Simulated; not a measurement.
# CrPbO3: parallel and opposed starts, part 2 of 2

A self-consistent run ends on one state, which hangs on the start. Several orders of CrPbO3 are therefore started and their energies compared.

Plane-wave spin-polarised DFT; first run at PBEsol with U = 3.5 eV on Cr d; each input names its own settings.

So far, largest site moment (μB): step 2 (run 1 (ferro +)) 2.21; step 3 (run 2 (antiferro q=(1/2,1/2,1/2) +−)) 2.21.

### Step 4. Start 3: antiferro q=(0,0,1/2) +− (continued)

Level of this step: PBEsol with U = 3.5 eV on Cr d; plane-wave spin-polarised DFT, collinear, PAW, self-consistent single point; PAW set soft_1.

Site moment by atom:

| atom | site moment (μB) |
| --- | --- |
| Cr1 | 2.19 |
| Cr2 | -2.19 |
| Pb3 | 0.00 |
| Pb4 | 0.00 |
| O5 | 0.00 |
| O6 | 0.00 |
| O7 | -0.17 |
| O8 | 0.17 |
| O9 | -0.17 |
| O10 | 0.17 |

The run ends antiferromagnetic, with moments up to 2.19 μB, 15.3 meV an atom above the first run in free energy.

### Step 5. Order 4, typed as antiferro q=(0,1/2,1/2) +−

To compare like with like, the orbital state of the lowest run so far is carried over.

This order needs a doubled cell of 10 atoms.

This run holds the same structure in another cell (b 4.011 → 8.022 Å, c 8.022 → 5.673 Å, α 90.0 → 45.0°).

input.yaml

```yaml
crystal:
  lattice:
    - [4.0112, 0.0, 0.0]
    - [0.0, 8.0224, 0.0]
    - [0.0, 4.0112, 4.0112]
  atoms:
    - { symbol: Cr, position: [0.0, 0.0, 0.0], spin: 3.0 }
    - { symbol: Cr, position: [0.0, 0.5, 0.0], spin: -3.0 }
    - { symbol: Pb, position: [0.5, 0.0, 0.5] }
    - { symbol: Pb, position: [0.5, 0.5, 0.5] }
    - { symbol: O, position: [0.0, 0.75, 0.5] }
    - { symbol: O, position: [0.0, 0.25, 0.5] }
    - { symbol: O, position: [0.0, 0.25, 0.0] }
    - { symbol: O, position: [0.0, 0.75, 0.0] }
    - { symbol: O, position: [0.5, 0.0, 0.0] }
    - { symbol: O, position: [0.5, 0.5, 0.0] }
magnetization:
  spin_polarized: true
kpoints:
  mp_grid: { grid: [8, 4, 8] }
hamiltonian:
  xc: pbesol
  hubbard:
    occupation_matrices:
      a0_more:
        matrix:
          - [0.3719, 0.0, 0.0, 0.0, 0.0]
          - [0.0, 0.9053, 0.0, 0.0, 0.0]
          - [0.0, 0.0, 0.9053, 0.0, 0.0]
          - [0.0, 0.0, 0.0, 0.3719, 0.0]
          - [0.0, 0.0, 0.0, 0.0, 0.9053]
      a0_less:
        matrix:
          - [0.2593, 0.0, 0.0, 0.0, 0.0]
          - [0.0, 0.1115, 0.0, 0.0, 0.0]
          - [0.0, 0.0, 0.1115, 0.0, 0.0]
          - [0.0, 0.0, 0.0, 0.2593, 0.0]
          - [0.0, 0.0, 0.0, 0.0, 0.1115]
    sites:
      - { site: 0, l: d, u_eff: 3.5, starting_ns: [{ spin: up, occupation_matrix: a0_more }, { spin: down, occupation_matrix: a0_less }] }
      - { site: 1, l: d, u_eff: 3.5, starting_ns: [{ spin: up, occupation_matrix: a0_less }, { spin: down, occupation_matrix: a0_more }] }
    projectors: ortho-atomic
  pseudopotentials: { kind: paw, paw: { folder: soft_1 }, xc_functional: pbe }
scf:
  occupations: { method: fermi_dirac, width: 0.05 }
  lower_state_search: "off"
checkpoint:
  write: ground.run
  compress: false
  write_wavefunctions: false
  write_every: 100000
```

Launch:

```bash
> dft run input.yaml --threads 4 --pin off --max-ram 8192MiB --backend cpu --events-out ev --progress --plain --runs-dir out
```

Numbers of over 12 decimals in the logs are rounded to 6 here.

Output:

```text
[...]
Crystal: 10 atoms, lattice volume = 129.078 Å³
Basis set: ecut = 420 eV, 2497 PW (Γ)
Bands: 59, of which v1, the nominal top of the filled ones, is band 46 counted from 1 (45 counted from 0)
Symmetry: 16 space group operations
[...]
k-points: 45 of 256
[...]
Starting moments: Σ|m| = 6 μB on 2 of 10 sites
[...]
Free energy (F): -33571.241430 eV
[...]
Internal energy: -33571.184354 eV  (E = F + TS)
E sigma→0 (E₀):  -33571.212892 eV
Entropy (-TS):   -0.057076 eV (-5.708 meV/atom)
Fermi energy:    9.499481 eV
[...]
--- Specified on-site occupations, and those of the state reported ---
  electrons in the specified blocks: 8.6256 specified, 8.6482 found
[...]
Occupation matrices written to <dir>
[key lines of the parts left out:]
SCF converged after 16 iterations
Magnetization: 0.0000 μB (46.0000 up, 46.0000 down)
```

Wall time 6.6 s (4 threads of Intel Xeon Platinum 8375C at 2.90GHz (Ice Lake), shared host); peak memory 0.92 GiB; 24 s of CPU time.

The run ends antiferromagnetic, with moments up to 2.20 μB, 15.2 meV an atom above the first run in free energy.

### Step 6. Energies of the orders

Lowest of the starts tried; no proof of the ground state. Ranking, by row:

| typed order | final state | order kept | energy over the lowest (meV an atom) | energy (meV a magnetic atom) | largest moment (μB) | net moment (μB a cell) | atoms |
| --- | --- | --- | --- | --- | --- | --- | --- |
| ferro + | ferromagnetic | yes | 0 | 0 | 2.214 | 2 | 5 |
| antiferro q=(0,1/2,1/2) +- | antiferromagnetic | yes | 15.25 | 76.25 | 2.204 | 0 | 10 |
| antiferro q=(0,0,1/2) +- | antiferromagnetic | yes | 15.26 | 76.29 | 2.185 | 0 | 10 |
| antiferro q=(1/2,1/2,1/2) +- | antiferromagnetic | yes | 20.55 | 102.8 | 2.207 | 0 | 10 |

### Step 7. Do the couplings give these energies?

Couplings from a run on the lowest state (constrained moments), the nearest shells, then any above a tenth of the largest J:

| pair | distance (Å) | mean J (meV) | range within the shell (meV) |
| --- | --- | --- | --- |
| Cr–Cr | 4.01 | 3.62 | 0 |
| Cr–Cr | 5.67 | 2.27 | 0 |
| Cr–Cr | 6.95 | 1.45 | 0 |
| Cr–Cr | 8.02 | -0.235 | 0 |
| Cr–Cr | 8.97 | 0.0469 | 0 |

With E = −Σ J e·e over ordered pairs, summed pair by pair out to 9.83 Å, the orders cost (meV a magnetic atom):

| typed order | self-consistent | from the couplings |
| --- | --- | --- |
| ferro + | 0.0 | 0.0 |
| antiferro q=(0,1/2,1/2) +- | 76.2 | 66.8 |
| antiferro q=(0,0,1/2) +- | 76.3 | 74.9 |
| antiferro q=(1/2,1/2,1/2) +- | 102.8 | 69.0 |

### Step 8. Outcome

| Item | Value |
| --- | --- |
| lowest state found | ferromagnetic (typed ferro +) |
| largest site moment in that state | 2.21 μB |
| net moment a cell in that state | 2 μB |
| next state | antiferromagnetic, 76.2 meV a magnetic atom higher |

**Reading.** Of the runs that finished, the ferromagnetic state from the start «ferro +» lies lowest, with moments up to 2.21 μB, 76 meV a magnetic atom below the next, an antiferromagnetic state. The moments on Cr change by no more than 2 % between the orders, so they keep their size. The couplings rank the orders otherwise than the self-consistent runs; why was not tested.

What this leaves open: Only free energies at a smearing of 0.05 eV are compared; with states at the Fermi level the differences shift at zero width. Only 4 distinct collinear end states were compared; further patterns, canted and longer-period orders are not in the ranking. Computed site moments are spin alone, inside a sphere; measured ones hold the orbital part as well. The cell is a database entry; whether it is the phase that this substance takes at low temperature was not checked, so the results belong to this structure alone. This state has no gap, for one spin at least. Whether the real crystal is a metal was not checked: correlation or a distortion that this level or cell lacks can open a gap in such compounds, and a U can create order in a metal.

Comparison with the measured values:

```
        quantity  measured  PBEsol with U = 3.5 eV on Cr d
moment (Cr) (μB)       2.2                   2.21 (+0.6 %)
```

Measured values from arxiv:2410.11649 (2024).

How well it matches: The moment is off by +0.6 %. No cell relaxation is part of this session.

[Logs and program files are shortened in this print: banners, set-up blocks, solver, clock and traceback lines can be left out without a mark of their own.]

[Logs are printed without paths, hosts, clocks, repeated set-up lines and the standing remarks that a program may print on its own settings, such as how far it seeks lower states.]

[Hosts, paths, dates, database ids (printed as entryN), source tags and the programs' standing remarks are cut or masked in the printed files.]

[Where a cell is said to come from a database of computed structures, the database is the Materials Project.]
